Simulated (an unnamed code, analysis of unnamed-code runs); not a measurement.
# SrO (Fm-3m):Ag_Sr, thermodynamic levels from a 64-atom cell

Aim: at which Fermi levels does Ag_Sr in SrO (Fm-3m) change its charge? The model is a cell of 64 host atoms with 1 Sr taken out and 1 Ag put in.

Program: the unnamed code. Level of theory: place-levels on PBE runs: charge-transition levels and formation energies with image-charge correction and potential alignment at the atomic sites. Results are calculated unless marked as measured.

## Step 1: The starting structure

The cell holds 64 atoms: 31 Sr, 32 O and 1 Ag. Cell: a = 10.389 Å, b = 10.389 Å, c = 10.389 Å, α = 90.0°, β = 90.0°, γ = 90.0°. It derives from SrO (space group Fm-3m). Nearest the centre at fractional (0.500, 0.500, 0.500): Ag57 at 0.00 Å, O31 at 2.60 Å, O61 at 2.60 Å, O53 at 2.60 Å, O63 at 2.60 Å, O62 at 2.60 Å, O46 at 2.60 Å, Sr12 at 3.67 Å.

Screening for the image-charge correction: ε∞ = 3.79, ε0 = 20.96, from a response run on this crystal (DFPT, PBE) at that run's own cell.

The cell's shortest repeat is 10.4 Å.

## Step 2: The runs of each charge state

Levels follow from differences of total energies between charge states, each relaxed by itself.

Each atom starts 0.05 Å or so off its site in a random direction: a symmetric start keeps its symmetry, and would miss off-centre moves and Jahn–Teller distortions. Forces are taken at the zone centre alone. The cell holds 1 electron more than the neutral one, with a uniform background that keeps it neutral on the whole.

The sampling was tested on the host first: at the k-points planned (1x1x1 Gamma-centred) its energy lies 0.052 eV an atom from the dense-mesh value, so the final energies take a denser sampling.

One state's input; the others differ in charge, spin, start and seed, and in occupations where the table says so.

File qm1.relax_smeared/input.yaml:

```yaml
crystal:
  lattice:
    - [10.38943967, 0.0, 0.0]
    - [0.0, 10.38943967, 0.0]
    - [0.0, 0.0, 10.38943967]
  atoms:
    - { symbol: Sr, position: [0.0, 0.0, 0.0] }
    - { symbol: Sr, position: [0.0, 0.25, 0.25] }
[... 9 atom lines left out ...]
    - { symbol: Sr, position: [0.25, 0.25, 0.5] }
[... 6 atom lines left out ...]
    - { symbol: Sr, position: [0.25, 0.5, 0.25] }
[... 7 atom lines left out ...]
    - { symbol: Sr, position: [0.25, 0.5, 0.75] }
    - { symbol: Sr, position: [0.25, 0.75, 0.5] }
[... 2 atom lines left out ...]
    - { symbol: O, position: [0.25, 0.5, 0.5] }
[... 2 atom lines left out ...]
    - { symbol: Sr, position: [0.5, 0.25, 0.25] }
[... 7 atom lines left out ...]
    - { symbol: Sr, position: [0.5, 0.25, 0.75] }
[... 1 atom line left out ...]
    - { symbol: Sr, position: [0.75, 0.25, 0.5] }
[... 1 atom line left out ...]
    - { symbol: O, position: [0.5, 0.25, 0.5] }
[... 1 atom line left out ...]
    - { symbol: O, position: [0.75, 0.25, 0.75] }
[... 1 atom line left out ...]
    - { symbol: Sr, position: [0.5, 0.75, 0.25] }
    - { symbol: Sr, position: [0.75, 0.5, 0.25] }
[... 1 atom line left out ...]
    - { symbol: O, position: [0.5, 0.5, 0.25] }
[... 3 atom lines left out ...]
    - { symbol: Ag, position: [0.5, 0.5, 0.5] }
    - { symbol: Sr, position: [0.5, 0.75, 0.75] }
    - { symbol: Sr, position: [0.75, 0.5, 0.75] }
    - { symbol: Sr, position: [0.75, 0.75, 0.5] }
    - { symbol: O, position: [0.5, 0.5, 0.75] }
    - { symbol: O, position: [0.5, 0.75, 0.5] }
    - { symbol: O, position: [0.75, 0.5, 0.5] }
    - { symbol: O, position: [0.75, 0.75, 0.75] }
  host:
    repeats: [2, 2, 2]
    atoms:
      - { symbol: Sr, position: [0.0, 0.0, 0.0] }
      - { symbol: Sr, position: [0.0, 0.5, 0.5] }
      # ... 6 more atoms of the perfect host
total_charge: -1
basis:
  ecutwfc: 420
  xc_grid: 2
hamiltonian:
  xc: pbe
kpoints:
  mp_grid: { grid: [1, 1, 1] }
scf:
  occupations: { method: fermi_dirac, width: 0.01 }
  max_iter: 60
output:
  forces: true
  charged_corrections:
    epsilon: 3.79
    static_epsilon: 20.96
    defect_position: [0.5, 0.5, 0.5]
relax:
  f_tol: 0.01
  max_steps: 80
  random_displacement: { amplitude: 0.05, seed: 148 }
checkpoint:
  write: "../qm1.relax_smeared.run"
  compress: false
  write_wavefunctions: true
  write_every: 100000
```

On the command line:

```sh
dft run input.yaml --threads 4 --pin off --max-ram 14131MiB --backend cpu --events-out ev --progress --plain --runs-dir out
```

Defect states can disperse in a cell of this size, so the energy is taken again at a 2×2×2 shifted mesh, on the relaxed structure.

The run of this state that the levels use, under PBE:

File qm1.point/input.yaml:

```yaml
crystal:
  checkpoint: "../qm1.relax_smeared.run"
  host: checkpoint
total_charge: -1
basis:
  ecutwfc: 420
  xc_grid: 2
hamiltonian:
  xc: pbe
kpoints:
  mp_grid: { grid: [2, 2, 2], shift: [0.5, 0.5, 0.5] }
scf:
  occupations: { method: fermi_dirac, width: 0.01 }
  max_iter: 60
output:
  forces: true
  eigenvalues: true
  charged_corrections:
    epsilon: 3.79
    static_epsilon: 20.96
    defect_position: [0.5, 0.5, 0.5]
  eigenstates: { localisation: true }
  populations: true
  band_densities: [{ bands: [v1, v1] }, { bands: [c1, c1] }]
  write_density: true
  write_potential: true
  volumetric_format: npy
checkpoint:
  read: "../qm1.relax_smeared.run"
  write: "../qm1.point.run"
  compress: false
  write_wavefunctions: false
  write_every: 100000
```

Relaxations under PBE at the zone centre alone; times on 4 threads of Arm Neoverse V2, shared host:

```
charge  moment (μB)  occupations    outcome  steps  largest displacement against the far atoms (Å)     time
    −1            0  fermi-dirac  converged      6                                            0.12     40 s
     0            1  fermi-dirac  converged      7                                            0.13  2.7 min
```

Single points under PBE at a 2×2×2 shifted mesh; times on 4 threads of Arm Neoverse V2, shared host:

```
charge  moment (μB)  occupations    outcome     time
    −1            0  fermi-dirac  converged  1.8 min
     0            1  fermi-dirac  converged  5.3 min
```

Distances (Å) from Ag57 to the nearest atoms after relaxation with PBE:

```
charge  moment (μB)      1.      2.      3.      4.      5.      6.
    −1            0  O 2.71  O 2.71  O 2.71  O 2.72  O 2.72  O 2.72
     0            1  O 2.65  O 2.65  O 2.65  O 2.78  O 2.78  O 2.78
```

## Step 3: place-levels, PBE

A charged cell interacts with its images and the background, and its potential has another zero than the host's. place-levels removes the first by a point-charge model, screened by the static dielectric constant since the ions have relaxed around the charge, and the second by comparing potentials at atoms far from the defect.

The host is a run of the defect-free crystal in the same cutoffs, grids and k-points, so that basis and sampling errors cancel in part in the differences. The host is run in a cell of 8 atoms on a matching mesh. Its band edges are searched through the zone by a band path, so the gap is smaller than, or equal to, that on the mesh. Chemical potentials are energies per atom of Sr (fcc) and Ag (fcc), run with the same functional and cutoff.

File levels.point.yaml:

```yaml
host:
  run: host.point.run
states: [qm1.point.run, q0_M1.point.run]
geometry_from:
  qm1.point.run: qm1.relax_smeared.run
  q0_M1.point.run: q0_M1.relax_smeared.run
chemical_potentials:
  Sr:
    energy: -3544.222338
    dataset: "<sha256 of the dataset>"
  Ag:
    energy: -7590.554786
    dataset: <sha256 of the dataset>
epsilon: 3.79
static_epsilon: 20.96
vertical:
  - { from: qm1.point.run, to: qm1.point_neutral.run }
```

On the command line:

```sh
dft place-levels levels.point.yaml -- --threads 4 --pin off --max-ram 14131MiB
```

Numbers of over 12 decimals in the logs are rounded to 6 here.

The program printed:

```text
[... repeated set-up lines and file paths are left out, and long positions are rounded to six places ...]
(0/-1) 0.092 eV above the valence edge, 3.235 eV under the conduction edge
formation energy of charge 0: +6.104 eV with the Fermi level at the valence edge
formation energy of charge -1: +6.195 eV with the Fermi level at the valence edge
vertical -1 to 0: no energy, since no alignment is typed
  the change from vertical[0].from (qm1.point.run) to vertical[0].to (qm1.point_neutral.run): by its potential at epsilon 3.79 it stands at 0.500 0.500 0.500, with an rms radius of about 3.6 Å (2.1 2.1 2.1 Å across the planes of the cell's vectors); [...]
  edges by pbe, gap 3.327 eV; the host is sampled to repeats of 29.39 Å
  the defect's cells are sampled to repeats of 29.39 Å, like sampling
  charge 0: +0.000 eV for its dipole among its images, +0.000 omitted
  states[1] (q0_M1.point.run): levels filled in part (TS 0.016 eV): its energy is of no whole electron's
  charge -1: -135700.6698 eV with its correction of +0.074 eV, at epsilon 20.96, aligned at sites: +0.0200 eV, mean over 37 atomic sites at or beyond 5.19 Å from the defect at [0.5000, 0.5000, 0.5000], with +0.000000 for the charge's moments and without [...]
  of states[1] (q0_M1.point.run): its alignment with the host at atomic sites is doubtful: the mean over the far sites moves by -0.0875 eV from their farther parts to their nearer, more than 0.05 eV. [...]
  of states[0] (qm1.point.run): how wide its charge is, is not read beside other atoms or cores, and a band state would take no correction. [...]
  of vertical[0].from (qm1.point.run): it parts from the run at its places by a charge that spreads by about 2.1 Å along one vector (1.8 Å or more is wide), by its potential at epsilon 3.79, taken for that of held ions (one typed too small widens it), where [...]
  vertical[0].to (qm1.point_neutral.run): levels filled in part (TS 0.016 eV): its energy is of no whole electron's
```

The job ended after 0.19 s (4 threads of Arm Neoverse V2, shared host).

Levels between the charges placed, in eV above the valence top:

```
     gap (eV)  (0/−1)
PBE      3.33    0.09
```

Corrections by state:

```
charge  moment (μB)  image terms and alignment (eV)  band filling (eV)  ε used  over the lowest of its charge, as the program ranks them, band filling apart (eV)
     0          1.0                           0.000                  -       -                                                                              0.000
    −1          0.0                           0.074                  -   20.96                                                                              0.000
```

The charged structures listed were also run neutral, and place-levels reads from each pair, by the potential or the spins, how wide the charge is by which they differ; that can be the carrier of either run.

```
charge  rms radius (Å)  spread where it is widest against the cell (Å)  wide from (Å)  reading
    −1             3.6                                            2.06           1.80     wide
```

The neutral runs of these pairs need not share the spin of the lowest neutral state, and very wide values only mean spread over the cell.

From the program's caveats on the states, each cut to its opening words:

- charge 0 (1 μB): its alignment with the host at atomic sites is doubtful: the mean over the far sites moves by -0.0875 eV from their farther parts to their nearer, more than [...]
- charge −1: how wide its charge is, is not read beside other atoms or cores, and a band state would take no correction

Chemical potentials of the elements' reference phases, run alike. Formation energy by charge state (elemental references; gap 3.33 eV):

```
charge  at valence top (eV)  at conduction bottom (eV)  correction included (eV)
     0                 6.10                       6.10                      0.00
    −1                 6.20                       2.87                      0.07
```

```csv
Fermi level (eV),lowest formation energy (eV)
0.00,6.10
0.30,5.89
0.60,5.59
0.91,5.29
1.21,4.99
1.51,4.68
1.82,4.38
2.12,4.08
2.42,3.77
2.72,3.47
3.02,3.17
3.33,2.87
```

## Step 4: Outcome

| Item | Value |
| --- | --- |
| gap of the host | 3.33 eV (PBE) |
| level (0/minus 1) | 0.09 eV above the valence top |
| lowest of the charges placed, just above the valence top (0.02 eV) | 0 |
| lowest of the charges placed, just below the conduction bottom (0.02 eV) | −1 |
| lowest formation energy at mid-gap of the charges run, elemental references | 4.53 eV |
| standing of these levels | doubtful, see below |

**Reading.** Of the charges placed (−1 and 0), the lowest changes at 0.09 eV (0/−1) above the valence top, in a gap of 3.33 eV. A neutral run at a charged structure lies 0.03 eV below the neutral state placed. Unless it holds a band carrier, charge 0 isn't at its lowest here, and with that energy the steps would read (0/−1) 0.12 eV, which can change which charges are lowest. (0/−1) lies 0.09 eV from a band edge, less than the doubt on such levels. Charges above 0 and below −1 were not placed, so these runs say nothing of levels that involve them. States placed: 0 at 1 μB; −1 at 0 μB. Other spin states or structures, where not listed, weren't placed. Ag is taken at its element; compounds, which aren't counted here, bound the chemical potentials and would shift these formation energies. The program doubts the alignment of potentials for at least one state, a sign that the cell is small. Limits: PBE makes the gap too small and tends to spread out bound carriers; where a gas molecule sets a chemical potential or the host's formation energy, its binding is uncorrected; spin–orbit coupling, which can matter with heavy atoms, is left out; force components of up to 0.35 eV/Å remain in a run at the final settings.

[Logs are printed without paths, hosts, clocks, repeated set-up lines and the standing remarks that a program may print on its own settings, such as how far it seeks lower states.]

[Hosts, paths, dates, database ids (printed as entryN), source tags and the programs' standing remarks are cut or masked in the printed files.]

[Where a table of states has a column of steps, it counts the stored structures, which are thinned; the runs took as many ionic steps or more.]

[A defect's name tells the site on which it was built; relaxed atoms can leave that site.]

[For some hosts the program warned that the k-mesh of the response run may be too coarse for force constants and the static dielectric constant; such warnings are not shown here.]
